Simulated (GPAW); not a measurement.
# S K ELNES/XANES of S on a P site in ZrCu2P2 from DFT, part 3 of 3

What would an atomic-resolution core-loss or X-ray measurement see at and around this defect? System: S on a P site in ZrCu2P2.

GPAW 26.7.0; X-ray absorption from dipole matrix elements to empty bands, plane-wave PAW PBE.

So far. Step 5 (Spectrum with XCH, S atom 10): Main maxima below 24 eV (height): 1.1 eV (1.19), 4.6 eV (1.91), 6.1 eV (1.66) and 15.0 eV (0.84). A K edge sees empty p states; the first features are S p mixed into the empty d states of the Zr neighbours, and the broad ones above probably into the cations' higher empty bands. Step 5 (Spectrum with XCH, S atom 10): The total-energy difference is 2467.11 eV. The functional leaves an error of a few eV in such absolute values.

**7. Spectrum with XCH, Cu atom 9**

The holes are 6.6 Å apart. The excited electron is kept in the cell, where it fills the lowest empty states and screens the hole. After the field has converged, empty bands are computed with the density fixed and the dipole matrix elements are summed.

The absorber has 2 P at 2.28 Å, 1 S at 2.37 Å and 1 P at 2.37 Å (distorted tetrahedral; 2.4 Å from the defect atom).

xas.py reads:

```python
import numpy as np
from ase import Atoms
from ase.parallel import parprint, paropen
from gpaw import GPAW, PW, FermiDirac, Mixer, MixerDif, setup_paths
from gpaw.test import gen
setup_paths.insert(0, '.')
gen('Cu', name='fch1s', xcname='PBE', corehole=(1, 0, 1), write_xml=True)
from gpaw.mpi import world
world.barrier()

atoms = Atoms('Zr3Cu6SP5',
    cell=[[5.69573091, 3.28843177, 0],
     [0, -6.57686354, 0],
     [1.89857697, 3.28843177, -6.15259226]],
    scaled_positions=[[0.9979289, 0.0114165, 0.0039406],
     [0.3428796, 0.6687373, 0.0039404],
     [0.6552476, 0.3237849, 0.0039422],
     [0.2165394, 0.4501254, 0.3503738],
     [0.546311, 0.1203546, 0.3610586],
     [0.8809613, 0.7857001, 0.357102],
     [0.4635729, 0.8870399, 0.6357444],
     [0.7796294, 0.5456045, 0.6357449],
     [0.1210655, 0.2030987, 0.635745],
     [0.0812438, 0.5854273, 0.7562759],
     [0.4160157, 0.2506534, 0.7519594],
     [0.7491073, 0.9175634, 0.7526871],
     [0.5845614, 0.7502818, 0.2504709],
     [0.9163827, 0.4180853, 0.2504709],
     [0.2485783, 0.0821019, 0.250471]],
    magmoms=[0.0, 0.0, 0.0, 0.0, 0.0, 0.0, 0.0, 0.0, 0.0, 0.5, 0.0, 0.0, 0.0, 0.0, 0.0],
    pbc=True)
atoms.calc = calc = GPAW(legacy_gpaw=True, mode=PW(400, force_complex_dtype=True), xc='PBE', setups={8: 'fch1s'},
    kpts={'size': (3, 3, 3), 'gamma': True}, occupations=FermiDirac(0.1),
    charge=-1, mixer=MixerDif(0.05, 8, 50), maxiter=150,
    convergence={'density': 0.0001, 'eigenstates': 1e-6}, txt='scf.txt')
energy = atoms.get_potential_energy() + calc.get_reference_energy()
ef = calc.get_fermi_level()
out = dict(energy=energy, fermi=ef, forces=atoms.get_forces().tolist(), magmoms=atoms.get_magnetic_moments().tolist())
parprint(f'all-electron energy {energy:.4f} eV, Fermi level {ef:.4f} eV')
ev = np.array([[calc.get_eigenvalues(k, s) for k in range(len(calc.get_ibz_k_points()))] for s in range(calc.get_number_of_spins())])
out['homo'], out['lumo'], out['counts'] = ev[ev < ef].max(), ev[ev > ef].min(), sorted(set((ev < ef).sum((0, 2)).tolist()))
out['filled'] = (ev[:, 0] < ef).sum(1).tolist()

from ase.units import Ha
from gpaw.xas import dipole_matrix_elements
nb = int(calc.get_number_of_electrons() / 2) + 124
top, nb = nb, nb + 8 + nb // 12
nscf = calc.fixed_density(kpts={'size': (4, 4, 4), 'gamma': True}, nbands=nb,
    convergence={'bands': top, 'eigenstates': 5e-3}, maxiter=60, txt='nscf.txt')
cell = atoms.cell.array
ops = [cell.T @ U.T @ np.linalg.inv(cell.T) for U in nscf.wfs.kd.symmetry.op_scc]
E = np.arange(-6, 28, 0.1)
fwhm = np.interp(E, [4, 25], [1.55, 3.5])
Y, X, zero, highest = 0, 0, 1e9, 1e9
for spin in range(nscf.get_number_of_spins()):
    wfs = nscf.wfs
    mine = wfs.bd.get_slice()  # this rank's bands
    A = dipole_matrix_elements(wfs.setups[8])
    eps = np.zeros((wfs.kd.nibzkpts, nb))
    d = np.zeros((3, A.shape[1], wfs.kd.nibzkpts, nb), complex)
    for kpt in wfs.kpt_u:
        if kpt.s == spin and 8 in kpt.P_ani:
            eps[kpt.k, mine] = kpt.eps_n * Ha
            d[:, :, kpt.k, mine] = (kpt.weight * wfs.nspins / 2) ** 0.5 * np.inner(A, kpt.P_ani[8])
    world.sum(eps)
    world.sum(d)
    T = np.einsum('amkn,bmkn->abkn', d, d.conj()).real
    T = sum(np.einsum('ai,ijkn,bj->abkn', R, T, R) for R in ops) / len(ops)
    empty = eps > ef
    zero, highest = min(zero, eps[empty].min()), min(highest, eps[:, top - 1].min())
    lines = [(eps, T, empty)] if spin == 0 else lines + [(eps, T, empty)]
for eps, T, empty in lines:
    f = np.einsum('aakn->akn', T).reshape(3, -1)
    x = eps.ravel() - zero
    w = np.interp(x, E, fwhm) / 2.35482
    g = np.exp(-0.5 * ((E[:, None] - x) / w) ** 2) / (w * (2 * np.pi) ** 0.5)
    Y = Y + (f * empty.ravel()) @ g.T
    X = X + (f * ~empty.ravel()) @ g.T
out.update(E=E.round(2).tolist(), xas=Y.tolist(), xes=X.tolist(), zero=zero, valid=highest - zero, nk=len(eps), nb=nb)
for i in range(0, len(E), 10):
    parprint(f'{E[i]:7.2f}', *(f'{v:10.3e}' for v in Y[:, i]))
import json
with paropen('out.json', 'w') as f:
    json.dump(out, f)
```

The run is started by

```sh
> OMP_NUM_THREADS=1 mpirun -n 4 gpaw python xas.py
```

Numbers of over 12 decimals in the logs are rounded to 6 here.

Log:

```text
Input parameters:
  charge: -1
  convergence: {density: 0.0001,
                eigenstates: 1e-06}
  kpts: {gamma: True,
         size: (3, 3, 3)}
  maxiter: 150
  mixer: {backend: pulay,
          beta: 0.05,
          method: difference,
          nmaxold: 8,
          weight: 50}
  mode: {ecut: 400.0,
         force_complex_dtype: True,
         name: pw}
  occupations: {fixmagmom: False,
[...]
4s:      -0.505388    -0.505531
4p:      -0.286135    -0.286235
3d:      -0.734416    -0.734846
*f:                   -0.019789
-------------------------------
all-electron energy -612285.1929 eV, Fermi level 9.7065 eV
  -6.00  2.348e-27  3.579e-27  8.057e-27
  -5.00  8.841e-22  1.331e-21  2.960e-21
  -4.00  3.382e-17  5.059e-17  1.106e-16
  -3.00  1.333e-13  1.994e-13  4.255e-13
[...]
26.00  3.546e-07  3.317e-07  3.729e-07
  27.00  3.719e-07  3.510e-07  3.536e-07
[key lines of the parts left out:]
Converged after 19 iterations.
Dipole moment: (-1.961992, 0.574089, 2.590508) |e|*Ang
Free energy:   -120.928804
Fermi level: 9.70647
```

Elapsed: 3.3 min, on 4 MPI ranks of AMD EPYC 9R14 (Zen 4), shared host; peak memory 0.94 GiB.

The Cu K spectrum, Cu atom 9, excited-electron core hole (neutral cell) (energy from the lowest empty level; intensity scaled to a mean of 1 over the first 20 eV):

| E (eV) | isotropic | ε ∥ x | ε ∥ y | ε ∥ z |
| --- | --- | --- | --- | --- |
| -2.0 | 0.00 | 0.00 | 0.00 | 0.00 |
| -1.0 | 0.02 | 0.01 | 0.01 | 0.02 |
| 0.0 | 0.12 | 0.09 | 0.12 | 0.15 |
| 1.0 | 0.34 | 0.35 | 0.40 | 0.27 |
| 2.0 | 0.54 | 0.57 | 0.69 | 0.37 |
| 3.0 | 0.70 | 0.77 | 0.86 | 0.47 |
| 4.0 | 0.89 | 0.96 | 1.05 | 0.67 |
| 5.0 | 1.09 | 1.05 | 1.17 | 1.05 |
| 6.0 | 1.18 | 0.99 | 1.10 | 1.45 |
| 7.0 | 1.25 | 0.94 | 1.09 | 1.72 |
| 8.0 | 1.12 | 0.85 | 1.10 | 1.41 |
| 9.0 | 0.99 | 0.85 | 1.15 | 0.98 |
| 10.0 | 0.99 | 0.99 | 1.12 | 0.85 |
| 11.0 | 1.01 | 1.10 | 1.07 | 0.87 |
| 12.0 | 1.08 | 1.20 | 1.13 | 0.90 |
| 13.0 | 1.15 | 1.24 | 1.19 | 1.03 |
| 14.0 | 1.23 | 1.26 | 1.22 | 1.21 |
| 15.0 | 1.25 | 1.24 | 1.21 | 1.28 |
| 16.0 | 1.15 | 1.13 | 1.13 | 1.18 |
| 17.0 | 1.08 | 1.04 | 1.08 | 1.12 |
| 18.0 | 1.11 | 1.07 | 1.10 | 1.15 |
| 19.0 | 1.13 | 1.10 | 1.14 | 1.15 |
| 20.0 | 1.15 | 1.14 | 1.18 | 1.13 |
| 21.0 | 1.19 | 1.19 | 1.21 | 1.15 |
| 22.0 | 1.22 | 1.23 | 1.20 | 1.23 |
| 23.0 | 1.24 | 1.23 | 1.17 | 1.32 |
| 24.0 | 1.21 | 1.19 | 1.11 | 1.32 |
| 25.0 | 1.14 | 1.13 | 1.05 | 1.25 |

Main maxima below 24 eV (height): 7.0 eV (1.25), 14.6 eV (1.26) and 23.0 eV (1.24). A K edge sees empty p states on the absorber.

The total-energy difference is 8980.54 eV. The tabulated edge of the element is 8979 eV. The functional leaves an error of a few eV in such absolute values.

**8. Spectrum with XCH, Cu atom 6**

The holes are 6.6 Å apart. The excited electron is kept in the cell, where it fills the lowest empty states and screens the hole. After the field has converged, empty bands are computed with the density fixed and the dipole matrix elements are summed.

The absorber has 3 P at 2.28 Å, 1 P at 2.43 Å and 3 Cu at 2.76 Å (7-fold; 3.7 Å from the defect atom).

xas.py, as its differences from that of step 7:

```diff
@@ -31,3 +31,3 @@
     pbc=True)
-atoms.calc = calc = GPAW(legacy_gpaw=True, mode=PW(400, force_complex_dtype=True), xc='PBE', setups={8: 'fch1s'},
+atoms.calc = calc = GPAW(legacy_gpaw=True, mode=PW(400, force_complex_dtype=True), xc='PBE', setups={5: 'fch1s'},
     kpts={'size': (3, 3, 3), 'gamma': True}, occupations=FermiDirac(0.1),
@@ -57,3 +57,3 @@
     mine = wfs.bd.get_slice()  # this rank's bands
-    A = dipole_matrix_elements(wfs.setups[8])
+    A = dipole_matrix_elements(wfs.setups[5])
     eps = np.zeros((wfs.kd.nibzkpts, nb))
@@ -61,5 +61,5 @@
     for kpt in wfs.kpt_u:
-        if kpt.s == spin and 8 in kpt.P_ani:
+        if kpt.s == spin and 5 in kpt.P_ani:
             eps[kpt.k, mine] = kpt.eps_n * Ha
-            d[:, :, kpt.k, mine] = (kpt.weight * wfs.nspins / 2) ** 0.5 * np.inner(A, kpt.P_ani[8])
+            d[:, :, kpt.k, mine] = (kpt.weight * wfs.nspins / 2) ** 0.5 * np.inner(A, kpt.P_ani[5])
     world.sum(eps)
```

Log:

```text
Input parameters:
  charge: -1
  convergence: {density: 0.0001,
                eigenstates: 1e-06}
  kpts: {gamma: True,
         size: (3, 3, 3)}
  maxiter: 150
  mixer: {backend: pulay,
          beta: 0.05,
          method: difference,
          nmaxold: 8,
          weight: 50}
  mode: {ecut: 400.0,
         force_complex_dtype: True,
         name: pw}
  occupations: {fixmagmom: False,
[...]
4s:      -0.505388    -0.505531
4p:      -0.286135    -0.286235
3d:      -0.734416    -0.734846
*f:                   -0.019789
-------------------------------
all-electron energy -612285.1710 eV, Fermi level 9.6995 eV
  -6.00  2.860e-27  2.859e-27  1.338e-26
  -5.00  1.015e-21  1.015e-21  4.591e-21
  -4.00  3.661e-17  3.661e-17  1.600e-16
  -3.00  1.362e-13  1.362e-13  5.737e-13
[...]
26.00  3.474e-07  3.474e-07  3.697e-07
  27.00  3.671e-07  3.673e-07  3.488e-07
[key lines of the parts left out:]
Converged after 20 iterations.
Dipole moment: (-1.324449, 0.259061, 2.807614) |e|*Ang
Free energy:   -120.911029
Fermi level: 9.69948
```

The job ended after 3.3 min (4 MPI ranks; peak memory 0.94 GiB).

The Cu K spectrum, Cu atom 6, excited-electron core hole (neutral cell) (energy from the lowest empty level; intensity scaled to a mean of 1 over the first 20 eV):

| E (eV) | isotropic | ε ∥ x | ε ∥ z |
| --- | --- | --- | --- |
| -2.0 | 0.00 | 0.00 | 0.00 |
| -1.5 | 0.00 | 0.00 | 0.01 |
| -1.0 | 0.02 | 0.01 | 0.03 |
| -0.5 | 0.05 | 0.03 | 0.09 |
| 0.0 | 0.11 | 0.08 | 0.17 |
| 0.5 | 0.19 | 0.18 | 0.23 |
| 1.0 | 0.30 | 0.31 | 0.26 |
| 1.5 | 0.39 | 0.45 | 0.28 |
| 2.0 | 0.48 | 0.56 | 0.31 |
| 2.5 | 0.57 | 0.66 | 0.39 |
| 3.0 | 0.68 | 0.77 | 0.50 |
| 3.5 | 0.78 | 0.86 | 0.63 |
| 4.0 | 0.88 | 0.93 | 0.77 |
| 4.5 | 1.00 | 1.01 | 0.97 |
| 5.0 | 1.10 | 1.05 | 1.18 |
| 5.5 | 1.15 | 1.03 | 1.39 |
| 6.0 | 1.18 | 0.98 | 1.58 |
| 6.5 | 1.22 | 0.98 | 1.70 |
| 7.0 | 1.24 | 1.01 | 1.70 |
| 7.5 | 1.18 | 1.00 | 1.54 |
| 8.0 | 1.08 | 0.96 | 1.31 |
| 8.5 | 0.99 | 0.94 | 1.09 |
| 9.0 | 0.96 | 0.97 | 0.94 |
| 9.5 | 0.97 | 1.02 | 0.87 |
| 10.0 | 0.99 | 1.05 | 0.87 |
| 10.5 | 1.00 | 1.05 | 0.91 |
| 11.0 | 1.02 | 1.06 | 0.96 |
| 11.5 | 1.05 | 1.08 | 1.00 |
| 12.0 | 1.09 | 1.12 | 1.03 |
| 12.5 | 1.12 | 1.15 | 1.07 |
| 13.0 | 1.16 | 1.17 | 1.12 |
| 13.5 | 1.20 | 1.20 | 1.19 |
| 14.0 | 1.24 | 1.24 | 1.26 |
| 14.5 | 1.27 | 1.26 | 1.30 |
| 15.0 | 1.28 | 1.27 | 1.31 |
| 15.5 | 1.25 | 1.24 | 1.27 |
| 16.0 | 1.20 | 1.20 | 1.21 |
| 16.5 | 1.16 | 1.16 | 1.16 |
| 17.0 | 1.13 | 1.13 | 1.14 |
| 17.5 | 1.13 | 1.12 | 1.15 |
| 18.0 | 1.14 | 1.12 | 1.17 |
| 18.5 | 1.14 | 1.12 | 1.19 |
| 19.0 | 1.15 | 1.12 | 1.20 |
| 19.5 | 1.15 | 1.13 | 1.19 |
| 20.0 | 1.16 | 1.15 | 1.17 |
| 20.5 | 1.17 | 1.18 | 1.16 |
| 21.0 | 1.20 | 1.21 | 1.16 |
| 21.5 | 1.22 | 1.24 | 1.19 |
| 22.0 | 1.25 | 1.25 | 1.24 |
| 22.5 | 1.27 | 1.26 | 1.29 |
| 23.0 | 1.28 | 1.25 | 1.33 |
| 23.5 | 1.27 | 1.23 | 1.35 |
| 24.0 | 1.25 | 1.20 | 1.34 |
| 24.5 | 1.21 | 1.17 | 1.31 |
| 25.0 | 1.18 | 1.13 | 1.27 |

Main maxima below 24 eV (height): 7.0 eV (1.24), 14.8 eV (1.28) and 23.0 eV (1.28). 

The total-energy difference is 8980.56 eV.

**9. Site by site**

| atom | surroundings | onset shift (eV) | energy of the highest intensity below 16 eV |
| --- | --- | --- | --- |
| 9 | 2 P at 2.28 Å, 1 S at 2.37 Å and 1 P at 2.37 Å (distorted tetrahedral; 2.4 Å from the defect atom) | +0.00 | 14.6 |
| 6 | 3 P at 2.28 Å, 1 P at 2.43 Å and 3 Cu at 2.76 Å (7-fold; 3.7 Å from the defect atom) | +0.02 | 14.8 |

On one energy scale, from the first site's zero:

| E (eV) | atom 9 | atom 6 |
| --- | --- | --- |
| -2.0 | 0.00 | 0.00 |
| -1.0 | 0.02 | 0.01 |
| 0.0 | 0.12 | 0.11 |
| 1.0 | 0.34 | 0.29 |
| 2.0 | 0.54 | 0.47 |
| 3.0 | 0.70 | 0.67 |
| 4.0 | 0.89 | 0.88 |
| 5.0 | 1.09 | 1.09 |
| 6.0 | 1.18 | 1.18 |
| 7.0 | 1.25 | 1.24 |
| 8.0 | 1.12 | 1.08 |
| 9.0 | 0.99 | 0.96 |
| 10.0 | 0.99 | 0.99 |
| 11.0 | 1.01 | 1.02 |
| 12.0 | 1.08 | 1.09 |
| 13.0 | 1.15 | 1.15 |
| 14.0 | 1.23 | 1.24 |
| 15.0 | 1.25 | 1.28 |
| 16.0 | 1.15 | 1.20 |
| 17.0 | 1.08 | 1.13 |
| 18.0 | 1.11 | 1.14 |
| 19.0 | 1.13 | 1.15 |
| 20.0 | 1.15 | 1.16 |
| 21.0 | 1.19 | 1.19 |
| 22.0 | 1.22 | 1.25 |
| 23.0 | 1.24 | 1.28 |
| 24.0 | 1.21 | 1.25 |
| 25.0 | 1.14 | 1.18 |

**10. What came out**

- absorber and edge: S K, atom 10 of the ground-state input (counted from 1)
- surroundings: 3 Cu at 2.37 Å, 1 Cu at 2.50 Å and 3 Zr at 2.73 Å (7-fold; the defect atom itself)
- highest intensity below 16 eV: 4.6 eV above the zero, height 1.91
- photon energy of the zero (spin-polarised hole, raw): 2467.1 eV (uncertain by a few eV)

What this shows: The S K edge of atom 10, with 3 Cu at 2.37 Å, 1 Cu at 2.50 Å and 3 Zr at 2.73 Å (7-fold; the defect atom itself), has its highest intensity of the first 16 eV at 4.6 eV above the zero, near 2472 eV in photon energy (uncertain by a few eV), 1.9 times the mean level of the first 20 eV (Gaussian full width 0.9 eV up to 4 eV, rising linearly to 3.5 eV at 25 eV). The Cu K spectra of the 2 sites differ in shape by up to 3 % r.m.s. after the best shift, and their zeros spread over 0.02 eV. At the S K edge of atom 10 polarisation matters most near 6.0 eV, where the curves differ by 0.8 on this scale. The hole lies in one spin channel, while the script sums the empty states of both and takes the lower zero; where the two channels are split, this blurs and shifts the curve. The cell shows no gap over 0.35 eV; the host's own band filling, the defect's levels or the functional may be the cause. The starting moments shrank to 0.00 μB or less, so this is hardly a magnetic state. In so small a cell the defects form an ordered array, and no site is far from one. The mesh is coarse (0.29 Å⁻¹ between points), so small maxima may be mesh ripples. Lifetime broadening is put in by hand, and intensities beyond about 20 eV depend on it and on the partial waves; weight that the partial waves miss at high energy is lost.

[Banner, clock and machine lines of the logs are left out without a mark of their own.]

[Logs are printed without paths, hosts, clocks, repeated set-up lines and the standing remarks that a program may print on its own settings, such as how far it seeks lower states.]

[Hosts, paths, dates, database ids (printed as entryN), source tags and the programs' standing remarks are cut or masked in the printed files.]

[Lists of maxima count a maximum above −3 eV only where it reaches 4 % of the highest in the window and stands out from its surroundings by 2 % of it (1.5 % where it reaches 55 %); shoulders and weaker maxima are passed over, and of the rest the first, up to two pre-edge ones and the few strongest are named.]
